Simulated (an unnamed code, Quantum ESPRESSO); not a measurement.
# Bands by layer and vacuum level of monolayer T-MoS2, part 4 of 6

How far below the vacuum do the levels of monolayer T-MoS2 lie, and where along the normal do they sit?

The unnamed code and Quantum ESPRESSO 7.5; DFT, PBE, plane-wave PAW, default files, scalar-relativistic (the session's first sound run).

So far, work function, upper face (eV): step 3 (relaxing the atoms, PBE) 5.09; step 4 (bands by layer, PBE) 5.09; step 5 (with spin–orbit coupling, PBE spin-orbit) 5.10.

## 6. Quantum ESPRESSO: self-consistent run

This step: DFT, PBE, plane waves, ultrasoft GBRV pseudopotentials, scalar-relativistic (Quantum ESPRESSO 7.5).

The main run's cell is run in Quantum ESPRESSO, with other potentials, to see which digits hang on the program.

The input, scf.in:

```
&control
  calculation = 'scf'
  prefix = 'pes'
  outdir = './tmp'
  pseudo_dir = './pp'
  tprnfor = .true.
/
&system
  ibrav = 0
  nat = 3
  ntyp = 2
  ecutwfc = 40.0
  ecutrho = 200.0
  occupations = 'smearing'
  nbnd = 21
  smearing = 'fd'
  degauss = 0.00147
/
&electrons
  conv_thr = 3e-09
  mixing_beta = 0.3
  electron_maxstep = 120
  mixing_mode = 'local-TF'
/
ATOMIC_SPECIES
S 32.0600 s_pbe_v1.4.uspp.F.UPF
Mo 95.9500 mo_pbe_v1.uspp.F.UPF
CELL_PARAMETERS angstrom
 3.171000000 0.000000000 0.000000000
 -1.585500000 2.746166555 0.000000000
 0.000000000 0.000000000 18.057498333
ATOMIC_POSITIONS crystal
S 0.333333333 0.666666667 0.587996587
Mo 0.666666667 0.333333333 0.500000000
S -0.000000000 0.000000000 0.412003413
K_POINTS automatic
12 12 1 0 0 0
```

Run with:

```console
> OMP_NUM_THREADS=1 mpirun -n 8 pw.x -nk 8 -in scf.in > scf.out
```

Log:

```text
Program PWSCF v.7.5 starts

     This program is part of the open-source Quantum ESPRESSO suite
     for quantum simulation of materials; please cite
         "P. Giannozzi et al., J. Phys.:Condens. Matter 21 395502 (2009);
         "P. Giannozzi et al., J. Phys.:Condens. Matter 29 465901 (2017);
         "P. Giannozzi et al., J. Chem. Phys. 152 154105 (2020);
          URL
     in publications or presentations arising from this work. More details at

     Parallel version (MPI & OpenMP), running on       8 processor cores
     Number of MPI processes:                 8
     Threads/MPI process:                     1

     MPI processes distributed on     1 nodes
     312962 MiB available memory on the printing compute node when the environment starts

     Current dimensions of program PWSCF are:
     Max number of different atomic species (ntypx) = 10
     Max number of k-points (npk) =  40000
     Max angular momentum in pseudopotentials (lmaxx) =  4
     Message from routine setup:
     using ibrav=0 with symmetry is DISCOURAGED, use correct ibrav instead

     K-points division:     npool     =       8
     Subspace diagonalization in iterative solution of the eigenvalue problem:
     a serial algorithm will be used

     G-vector sticks info
     --------------------
     sticks:   dense  smooth     PW     G-vecs:    dense   smooth      PW
     Sum         499     397    121                50859    36101    6221

     Using Slab Decomposition

     bravais-lattice index     =            0
     lattice parameter (alat)  =       5.9923  a.u.
     unit-cell volume          =    1061.1513 (a.u.)^3
     number of atoms/cell      =            3
     number of atomic types    =            2
     number of electrons       =        26.00
     number of Kohn-Sham states=           21
     kinetic-energy cutoff     =      40.0000  Ry
     charge density cutoff     =     200.0000  Ry
     scf convergence threshold =      3.0E-09
     mixing beta               =       0.3000
     number of iterations used =            8  local-TF  mixing
     Exchange-correlation= SLA  PW   PBE  PBE
                           (   1   4   3   4   0   0   0)

     celldm(1)=   5.992322  celldm(2)=   0.000000  celldm(3)=   0.000000
     celldm(4)=   0.000000  celldm(5)=   0.000000  celldm(6)=   0.000000

     crystal axes: (cart. coord. in units of alat)
               a(1) = (   1.000000   0.000000   0.000000 )
               a(2) = (  -0.500000   0.866025   0.000000 )
               a(3) = (   0.000000   0.000000   5.694575 )

     reciprocal axes: (cart. coord. in units 2 pi/alat)
               b(1) = (  1.000000  0.577350 -0.000000 )
               b(2) = (  0.000000  1.154701  0.000000 )
               b(3) = (  0.000000 -0.000000  0.175606 )

     PseudoPot. # 1 for S  read from file:
     ./pp/s_pbe_v1.4.uspp.F.UPF
     Pseudo is Ultrasoft + core correction, Zval =  6.0
     Generated by new atomic code, or converted to UPF format
     Using radial grid of  907 points,  6 beta functions with:
                l(1) =   0
                l(2) =   0
                l(3) =   1
                l(4) =   1
                l(5) =   2
                l(6) =   2
     Q(r) pseudized with  8 coefficients,  rinner =    1.300   1.300   1.300
                                                       1.300   1.300

     PseudoPot. # 2 for Mo read from file:
     ./pp/mo_pbe_v1.uspp.F.UPF
     Pseudo is Ultrasoft + core correction, Zval = 14.0
     Generated by new atomic code, or converted to UPF format
     Using radial grid of  889 points,  6 beta functions with:
                l(1) =   0
                l(2) =   0
                l(3) =   1
                l(4) =   1
                l(5) =   2
                l(6) =   2
     Q(r) pseudized with  6 coefficients,  rinner =    1.000   1.000   1.000
                                                       1.000   1.000

     atomic species   valence    mass     pseudopotential
     S                 6.00    32.06000     S ( 1.00)
     Mo               14.00    95.95000     Mo( 1.00)

     12 Sym. Ops., with inversion, found ( 6 have fractional translation)

   Cartesian axes

     site n.     atom                  positions (alat units)
         1        S      tau(   1) = (  -0.0000000   0.5773503   3.3483909  )
         2        Mo     tau(   2) = (   0.5000000   0.2886751   2.8472877  )
         3        S      tau(   3) = (   0.0000000   0.0000000   2.3461845  )

     number of k points=    19  Fermi-Dirac smearing, width (Ry)=  0.0015
                       cart. coord. in units 2pi/alat
        k(    1) = (   0.0000000   0.0000000   0.0000000), wk =   0.0138889
        k(    2) = (   0.0000000   0.0962250   0.0000000), wk =   0.0833333
        k(    3) = (   0.0000000   0.1924501   0.0000000), wk =   0.0833333
        k(    4) = (   0.0000000   0.2886751   0.0000000), wk =   0.0833333
        k(    5) = (   0.0000000   0.3849002   0.0000000), wk =   0.0833333
        k(    6) = (   0.0000000   0.4811252   0.0000000), wk =   0.0833333
        k(    7) = (   0.0000000  -0.5773503   0.0000000), wk =   0.0416667
        k(    8) = (   0.0833333   0.1443376   0.0000000), wk =   0.0833333
        k(    9) = (   0.0833333   0.2405626   0.0000000), wk =   0.1666667
        k(   10) = (   0.0833333   0.3367877   0.0000000), wk =   0.1666667
        k(   11) = (   0.0833333   0.4330127   0.0000000), wk =   0.1666667
        k(   12) = (   0.0833333   0.5292377   0.0000000), wk =   0.1666667
        k(   13) = (   0.1666667   0.2886751   0.0000000), wk =   0.0833333
        k(   14) = (   0.1666667   0.3849002   0.0000000), wk =   0.1666667
        k(   15) = (   0.1666667   0.4811252   0.0000000), wk =   0.1666667
        k(   16) = (   0.1666667   0.5773503   0.0000000), wk =   0.0833333
        k(   17) = (   0.2500000   0.4330127   0.0000000), wk =   0.0833333
        k(   18) = (   0.2500000   0.5292377   0.0000000), wk =   0.1666667
        k(   19) = (   0.3333333   0.5773503   0.0000000), wk =   0.0277778

     Dense  grid:    50859 G-vectors     FFT dimensions: (  27,  27, 160)

     Smooth grid:    36101 G-vectors     FFT dimensions: (  27,  27, 144)

     Initial potential from superposition of free atoms

     starting charge      25.9989, renormalised to      26.0000

     negative rho (up, down):  2.396E-03 0.000E+00
     Starting wfcs are   21 randomized atomic wfcs

[...]
Davidson diagonalization with overlap
     ethr =  2.74E-06,  avg # of iterations =  8.1

     negative rho (up, down):  2.127E-03 0.000E+00

     total energy              =    -187.66938608 Ry
     estimated scf accuracy    <       0.00018178 Ry

     iteration #  9     ecut=    40.00 Ry     beta= 0.30
     Davidson diagonalization with overlap
     ethr =  6.99E-07,  avg # of iterations =  1.5

     negative rho (up, down):  3.005E-03 0.000E+00

     total energy              =    -187.66949232 Ry
     estimated scf accuracy    <       0.00008766 Ry

     iteration # 10     ecut=    40.00 Ry     beta= 0.30
     Davidson diagonalization with overlap
     ethr =  3.37E-07,  avg # of iterations =  5.6

     negative rho (up, down):  2.466E-03 0.000E+00

     total energy              =    -187.66950246 Ry
     estimated scf accuracy    <       0.00000820 Ry

     iteration # 11     ecut=    40.00 Ry     beta= 0.30
     Davidson diagonalization with overlap
     ethr =  3.15E-08,  avg # of iterations =  2.7

     negative rho (up, down):  2.481E-03 0.000E+00

     total energy              =    -187.66950343 Ry
     estimated scf accuracy    <       0.00000169 Ry

     iteration # 12     ecut=    40.00 Ry     beta= 0.30
     Davidson diagonalization with overlap
     ethr =  6.50E-09,  avg # of iterations =  1.8

     negative rho (up, down):  2.461E-03 0.000E+00

     total energy              =    -187.66950368 Ry
     estimated scf accuracy    <       0.00000015 Ry

     iteration # 13     ecut=    40.00 Ry     beta= 0.30
     Davidson diagonalization with overlap
     ethr =  5.59E-10,  avg # of iterations =  4.0

     negative rho (up, down):  2.461E-03 0.000E+00

     total energy              =    -187.66950375 Ry
     estimated scf accuracy    <       0.00000001 Ry

     iteration # 14     ecut=    40.00 Ry     beta= 0.30
     Davidson diagonalization with overlap
     ethr =  4.01E-11,  avg # of iterations =  2.4

     negative rho (up, down):  2.462E-03 0.000E+00

     End of self-consistent calculation

          k = 0.0000 0.0000 0.0000 (  4449 PWs)   bands (ev):

   -61.3617 -35.4030 -35.3237 -35.3237 -14.4158 -13.2791  -5.9398  -3.3603
    -3.3603  -2.5521  -0.5153  -0.4384  -0.4384   0.2773   0.2773   3.6668
     3.6668   4.5953   4.9204   5.6301   6.5704

          k = 0.0000 0.0962 0.0000 (  4469 PWs)   bands (ev):

   -61.3591 -35.3979 -35.3497 -35.3296 -14.3064 -13.2426  -5.7983  -3.8102
    -3.2984  -2.2004  -1.1060  -0.8287  -0.5210   0.4994   0.6471   3.3081
     3.6101   4.7413   5.0766   5.7964   6.8940

          k = 0.0000 0.1925 0.0000 (  4517 PWs)   bands (ev):

   -61.3520 -35.4204 -35.3838 -35.3459 -13.9943 -13.1388  -5.4110  -4.4128
    -3.1767  -2.4956  -1.7539  -1.2943  -0.6495   0.7490   1.0636   2.8356
     3.5466   5.1576   5.5220   6.2243   7.4839

          k = 0.0000 0.2887 0.0000 (  4520 PWs)   bands (ev):

   -61.3423 -35.5156 -35.3679 -35.3647 -13.5372 -12.9759  -5.1231  -4.5723
    -3.8351  -3.1695  -1.8777  -1.4590  -1.0147   1.0177   1.2699   3.0027
     3.6034   5.8242   6.2098   6.8510   7.8081

          k = 0.0000 0.3849 0.0000 (  4510 PWs)   bands (ev):

   -61.3325 -35.6094 -35.3899 -35.3454 -13.1003 -12.7052  -5.3918  -4.9417
    -4.0740  -3.3278  -2.3605  -1.3588  -1.3335   1.3831   1.4578   3.6850
     3.7250   6.6751   6.7562   6.9072   7.5455

          k = 0.0000 0.4811 0.0000 (  4530 PWs)   bands (ev):

   -61.3254 -35.6773 -35.4059 -35.3313 -12.8990 -12.2971  -6.1451  -5.0236
    -4.0568  -3.4928  -2.5335  -1.5626  -1.1719   1.5158   1.9942   3.8159
     4.3916   5.9128   6.6151   7.6819   7.9958

          k = 0.0000-0.5774 0.0000 (  4544 PWs)   bands (ev):

   -61.3228 -35.7020 -35.4117 -35.3261 -12.8459 -12.0961  -6.4949  -4.7884
    -4.4169  -3.5571  -2.3796  -1.6700  -1.1120   1.5896   2.2810   3.8467
     4.7318   5.4268   6.6189   7.4685   8.8240

          k = 0.0833 0.1443 0.0000 (  4514 PWs)   bands (ev):

   -61.3543 -35.3967 -35.3884 -35.3420 -14.0952 -13.1727  -5.5283  -4.2670
    -3.2323  -2.0546  -1.8353  -1.2981  -0.4940   0.8003   0.8112   3.0578
     3.4092   5.0210   5.3783   6.0888   7.3159

          k = 0.0833 0.2406 0.0000 (  4513 PWs)   bands (ev):

[...]
3.3700   5.5603   5.9510   6.6094   7.9366

          k = 0.0833 0.3368 0.0000 (  4524 PWs)   bands (ev):

[...]
3.7803   6.3411   6.7183   7.3154   7.5251

          k = 0.0833 0.4330 0.0000 (  4533 PWs)   bands (ev):

[...]
4.2841   6.6569   6.9540   7.4074   8.0554

          k = 0.0833 0.5292 0.0000 (  4547 PWs)   bands (ev):

[...]
4.6291   5.9647   6.8215   8.0472   8.4989

          k = 0.1667 0.2887 0.0000 (  4516 PWs)   bands (ev):

[...]
3.7582   6.2148   6.6199   7.2132   8.1683

          k = 0.1667 0.3849 0.0000 (  4528 PWs)   bands (ev):

[...]
4.2835   7.0601   7.3385   7.5872   7.9698

          k = 0.1667 0.4811 0.0000 (  4562 PWs)   bands (ev):

[...]
4.5392   7.0319   7.2184   8.1458   8.7139

          k = 0.1667 0.5774 0.0000 (  4574 PWs)   bands (ev):

   -61.3205 -35.6700 -35.4723 -35.3218 -12.6439 -12.1308  -6.0995  -4.9704
    -4.1534  -3.6788  -3.1770  -2.5082  -0.2108   1.4746   1.9871   3.0906
     4.5385   6.6744   7.2029   8.9533   9.1093

          k = 0.2500 0.4330 0.0000 (  4558 PWs)   bands (ev):

   -61.3228 -35.6305 -35.4858 -35.3262 -12.5689 -12.4406  -5.4875  -5.0709
    -3.8935  -3.7740  -3.5293  -2.5956   0.4382   0.5522   2.1437   2.6653
     4.5162   7.4145   7.7657   7.9029   8.5688

          k = 0.2500 0.5292 0.0000 (  4578 PWs)   bands (ev):

   -61.3192 -35.6338 -35.5250 -35.3192 -12.4613 -12.2190  -5.6347  -5.1069
    -4.2718  -3.7705  -3.4648  -2.8807   0.3881   1.0646   1.7995   3.0622
     4.3032   7.2118   7.7546   8.5891   9.5944

          k = 0.3333 0.5774 0.0000 (  4590 PWs)   bands (ev):

   -61.3179 -35.5873 -35.5873 -35.3167 -12.2827 -12.2827  -5.1721  -5.1721
    -4.9657  -3.4372  -3.4372  -3.3003   0.9319   0.9319   1.3309   3.6881
     3.6881   7.0880   8.7051   8.7051   9.1290

     the Fermi energy is     0.4643 ev

!    total energy              =    -187.66950374 Ry
     estimated scf accuracy    <          2.3E-09 Ry
     smearing contrib. (-TS)   =      -0.00018810 Ry
     internal energy E=F+TS    =    -187.66931564 Ry

     The total energy is F=E-TS. E is the sum of the following terms:
     one-electron contribution =    -957.27483425 Ry
     hartree contribution      =     479.56587784 Ry
     xc contribution           =     -36.24872095 Ry
     ewald contribution        =     326.28836172 Ry

     convergence has been achieved in  14 iterations

     negative rho (up, down):  2.462E-03 0.000E+00

     Forces acting on atoms (cartesian axes, Ry/au):

     atom    1 type  1   force =     0.00000000    0.00000000    0.00344149
     atom    2 type  2   force =     0.00000000    0.00000000    0.00000000
     atom    3 type  1   force =     0.00000000   -0.00000000   -0.00344149

     Total force =     0.004867     Total SCF correction =     0.000107

     XML data file, charge density, pseudopotentials, collected wavefunctions

     Called by init_run:

     Called by electrons:

     Called by c_bands:

     Called by *egterg:

     Called by h_psi:

     General routines

     Parallel routines

=------------------------------------------------------------------------------=
   JOB DONE.
=------------------------------------------------------------------------------=
```

Hardware: 8 MPI ranks of Arm Neoverse V1, shared host.

This step gave:

```yaml
free_energy: -2553.3737 eV
fermi_energy: 0.4643 eV
```

## 7. Quantum ESPRESSO: planar potential

pp.x writes the bare plus Hartree potential and average.x takes its planar mean, whose flat part in the vacuum is the vacuum level.

The input, pp.in:

```
&inputpp
  prefix = 'pes'
  outdir = './tmp'
  filplot = 'v.dat'
  plot_num = 11
/
```

The input, average.in:

```
1
v.dat
1.0
400
3
3.779
```

Run with:

```console
> OMP_NUM_THREADS=1 pp.x -in pp.in > pp.out
> OMP_NUM_THREADS=1 average.x < average.in > average.out
```

Log:

```text
[banner, memory and clock lines left out]
Program POST-PROC v.7.5 starts

          URL

     ./tmp/pes.save/

     IMPORTANT: XC functional enforced from input :
     Exchange-correlation= PBE
                           (   1   4   3   4   0   0   0)
     Any further DFT definition will be discarded
     Please, verify this is what you really want

     G-vector sticks info

     negative rho (up, down):  2.462E-03 0.000E+00

     Calling punch_plot, plot_num =  11
     Writing data to file  v.dat
     Message from routine chdens:
     namelist plot not found or invalid, exiting
```

This step gave:

```
work function, upper face : 5.093 eV
work function, lower face : 5.093 eV
```

From the Fermi level. Table of planar mean, electrostatic potential by z:

```
z (Å)  planar mean, electrostatic potential (eV)
  0.0                                       5.09
  0.5                                       5.09
  1.0                                       5.09
  1.5                                       5.09
  2.0                                       5.09
  2.5                                       5.09
  3.0                                       5.09
  3.5                                       5.09
  4.0                                       5.09
  4.5                                       5.09
  5.0                                       5.07
  5.5                                       4.98
  6.0                                       4.54
  6.5                                       2.44
  7.0                                      -6.60
  7.5                                      -14.1
  8.0                                      -7.06
  8.5                                      -13.3
  9.0                                      -28.3
  9.5                                      -15.4
 10.0                                      -6.46
 10.5                                      -13.8
 11.0                                      -8.11
 11.5                                       1.91
 12.0                                       4.43
 12.5                                       4.95
 13.0                                       5.06
 13.5                                       5.09
 14.0                                       5.09
 14.5                                       5.09
 15.0                                       5.09
 15.5                                       5.09
 16.0                                       5.09
 16.5                                       5.09
 17.0                                       5.09
 17.5                                       5.09
 18.0                                       5.09
```

(Continued in part 5 of 6.)

[Logs are printed without paths, hosts, clocks, repeated set-up lines and the standing remarks that a program may print on its own settings, such as how far it seeks lower states.]

[Hosts, paths, dates, database ids (printed as entryN), source tags and the programs' standing remarks are cut or masked in the printed files.]

[Maps of the electrostatic potential energy from the unnamed code leave out the sawtooth potential of an applied field or a dipole correction, so their vacuum need not be flat; work functions include it.]
